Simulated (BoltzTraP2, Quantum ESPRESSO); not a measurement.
# Carriers in GaP, part 5 of 5

Wanted: the gap, valleys, effective masses and constant-relaxation-time transport of GaP.

Quantum ESPRESSO 7.5; DFT LDA, scalar-relativistic, plane waves, PseudoDojo norm-conserving pseudopotentials.

So far, gap (eV): step 7 (effective masses) 1.45. Also hole density-of-states mass at 300 K (m_e): step 8 (Boltzmann transport at constant relaxation time) 1.26.

## Step 9: BoltzTraP2

A public code on the same bands checks the own sums.

This step: DFT LDA, scalar-relativistic, plane waves, PseudoDojo norm-conserving pseudopotentials; rigid bands, constant relaxation time (BoltzTraP2 26.3.1).

Started as:

```bash
$ btp2 -vv -n 8 interpolate -m 5 -e -0.1 -E 0.1 x.save
$ btp2 -vv -n 8 integrate interpolation.bt2 300:1000:300
```

Numbers of over 12 decimals in the logs are rounded to 6 here.

Output:

```text
[... loader messages cut ...]
INFO    │ successfully loaded a Quantum ESPRESSO calculation
INFO    │ Fermi energy: 0.270466
INFO    │ Number of independent second-order linear response tensors: 1
INFO    │ Nvalence (before BANDANA) = 18
INFO    │ BANDANA output
INFO    │ 6 0.018761 0.270466 True
INFO    │ 7 0.120063 0.270466 True
INFO    │ 8 0.143000 0.270466 True
INFO    │ 9 0.324044 0.439453 True
INFO    │ 10 0.332415 0.490202 True
INFO    │ Nvalence (after BANDANA chops off low and high lying bands) = 6.0
INFO    │ there are 256 irreducible k points in the input
INFO    │ 1280 irreducible k points have been requested
INFO    │ 48 unique rotations
INFO    │ 61440 total k points in the sphere
INFO    │ 1522 irreducible k points have been generated
INFO    │ the interpolation took 0.513 s
INFO    │ about to save the results to <dir>
INFO    │ saving the results took 0.074 s
INFO    │ successfully loaded a BT2 calculation
INFO    │ Fermi energy: 0.270466
INFO    │ sucessfully loaded interpolation.bt2
INFO    │ rebuilding the bands took 0.447 s
INFO    │ computing the DOS took 0.316 s
INFO    │ smoothing the DOS took 0.000614 s
INFO    │ Temperatures: [300. 600. 900.]
INFO    │ Fermi level from DFT: 0.270466
INFO    │ Refined Fermi level: 0.297209
INFO    │ Intrinsic chemical potential for each T: [0.29720884 0.29720884 0.29720884]
INFO    │ Chemical potentials: [0.0451617  0.04563636 0.04611103 0.04658569 0.04706036 0.04753502
INFO    │  ...
INFO    │ computing the FD moments took 0.249 s
INFO    │ trace output file: interpolation.trace
INFO    │ conductivity/seebeck output file: interpolation.condtens
INFO    │ Hall coefficient output file: interpolation.halltens
INFO    │ JSON output file: interpolation.btj
```

The job ended after 4.8 s (8 threads of Arm Neoverse V2, shared host; peak memory 0.49 GiB; 5.6 s of CPU time).

Resolved: 1.6 or more steps of the interpolation mesh to the thermal or Fermi wavevector, and some 400 points in the thermal shell; interpolated between the rows of .condtens and .halltens to the stated doping; x, y and z agree. Transport, by row:

```csv
T (K),"doping (cm^-3, + holes)",mu - E_VBM (eV),S x (uV/K),sigma/tau x (1/(Ω m s)),kappa_e/tau x (W/(m K s)),"R_H xyz, B along z (cm³/C)",resolved by the mesh
300,-1.00e21,1.659,-52.4,7.93e19,5.82e14,-0.00507,no
300,-3.00e20,1.549,-104.3,2.46e19,1.70e14,-0.0178,no
300,-1.00e20,1.492,-172.6,8.79e18,5.21e13,-0.0517,no
300,-3.00e19,1.449,-266.2,2.64e18,1.54e13,-0.174,no
300,-1.00e19,1.417,-357.2,8.75e17,5.09e12,-0.527,no
300,-1.00e18,1.355,-553.9,8.70e16,5.06e11,-5.3,no
300,1.00e18,0.0916,554.8,6.86e16,3.50e11,5.98,no
300,1.00e19,0.0301,356.7,6.96e17,3.53e12,0.596,no
300,3.00e19,-0.0025,262.8,2.14e18,1.08e13,0.199,no
300,1.00e20,-0.0466,160.1,7.32e18,3.90e13,0.0602,no
300,3.00e20,-0.1113,89.9,2.06e19,1.40e14,0.0186,no
300,1.00e21,-0.2504,39.5,6.25e19,4.69e14,0.00499,no
600,-1.00e21,1.647,-109.1,7.98e19,1.07e15,-0.00494,no
600,-3.00e20,1.523,-182.1,2.45e19,3.12e14,-0.0172,no
600,-1.00e20,1.446,-264.3,8.32e18,1.02e14,-0.0518,yes
600,-3.00e19,1.376,-363.3,2.51e18,3.03e13,-0.173,yes
600,-1.00e19,1.317,-456.6,8.39e17,1.01e13,-0.519,yes
600,-1.00e18,1.197,-654.3,8.40e16,1.00e12,-5.2,yes
600,1.00e18,0.244,629.5,6.97e16,7.16e11,5.72,yes
600,1.00e19,0.1237,431.4,6.98e17,7.21e12,0.572,yes
600,3.00e19,0.064,337.4,2.09e18,2.19e13,0.19,yes
600,1.00e20,-0.008,236.3,6.95e18,7.54e13,0.0564,yes
600,3.00e20,-0.0923,151.5,2.05e19,2.39e14,0.0181,no
600,1.00e21,-0.2414,80.3,6.32e19,8.48e14,0.00496,yes
900,-1.00e21,1.624,-150.3,7.94e19,1.51e15,-0.00485,yes
900,-3.00e20,1.481,-235.3,2.42e19,4.48e14,-0.0167,yes
900,-1.00e20,1.38,-323.2,8.13e18,1.49e14,-0.0505,yes
900,-3.00e19,1.281,-424.4,2.45e18,4.44e13,-0.169,yes
900,-1.00e19,1.194,-518.3,8.17e17,1.48e13,-0.507,yes
900,-1.00e18,1.015,-715.5,8.18e16,1.58e12,-5.06,yes
900,1.00e18,0.417,678.1,6.75e16,1.19e12,5.46,yes
900,1.00e19,0.2375,481,6.74e17,1.07e13,0.546,yes
900,3.00e19,0.15,386.9,2.02e18,3.23e13,0.182,yes
900,1.00e20,0.0486,285.2,6.70e18,1.09e14,0.054,yes
900,3.00e20,-0.0591,196.8,1.98e19,3.37e14,0.0176,yes
900,1.00e21,-0.2254,114.5,6.22e19,1.17e15,0.00492,yes
```

Where its mesh resolves the carriers it lies within 1 µV/K of the own sums, in the mean over directions.

## Step 10: Summary of results

```yaml
gap: 1.448 eV, indirect
valence_band_maximum: Γ
conduction_band_minimum: Γ–X at 0.85
electron_masses_m: 0.229, 0.229, 1.03
electron_valleys: 6
hole_masses_along_100_from_the_top_branch_down_m: 0.373, 0.373, 0.0974
hole_masses_along_111_from_the_top_branch_down_m: 0.879, 0.879, 0.0749
seebeck_coefficient_at_300_k_n_type_1e19_cm_minus3_x_y_z: -352, -352, -352 µV/K
seebeck_coefficient_at_300_k_p_type_1e19_cm_minus3_x_y_z: 353, 353, 353 µV/K
```

In words: GaP has an indirect gap of 1.45 eV at this level, from Γ to Γ–X at 0.85, with conductivity masses of 0.31 mₑ (from the curvature) for electrons and 0.41 mₑ (thermal average) for holes. The conduction valley is strongly anisotropic: its heaviest mass is 4.5 times its lightest. A second conduction valley lies only 0.054 eV higher, within a few kT at 300 K, so it holds a share of the electrons that grows with its mass, and the mass of the lowest valley alone does not describe them. The valence top is 3-fold degenerate, so holes have several branches whose masses depend on direction. Spin–orbit coupling, left out here, would split a branch off, which lowers the hole density of states and the p-type Seebeck coefficient. At 1e20 cm⁻³ and 300 K the power factor over τ is larger for electrons, by a factor of 1.3; equal relaxation times are assumed, which favours heavy bands. BoltzTraP2 and the finer own interpolation differ by 0 µV/K in the median over 21 shared points, 1 at most. Between 1e17 and 1e18 cm⁻³ the Seebeck coefficient of holes falls by 198 µV/K, the (k/e) ln 10 = 198 µV/K a decade of a non-degenerate gas. The Lorenz number goes from 1.85 there (1.86 for one parabolic band at constant τ) to 2.38 at 1e21 cm⁻³, near the degenerate limit of 2.44, in 1e-8 V²/K². Semilocal functionals usually give gaps that are too small, and light masses that are too light along with them. Spin–orbit coupling is left out, which can shift and split bands of the heavier elements.

[Launcher and loader lines and one remark on files are left out of these logs.]

[Logs are printed without paths, hosts, clocks, repeated set-up lines and the standing remarks that a program may print on its own settings, such as how far it seeks lower states.]

[Hosts, paths, dates, database ids (printed as entryN), source tags and the programs' standing remarks are cut or masked in the printed files.]
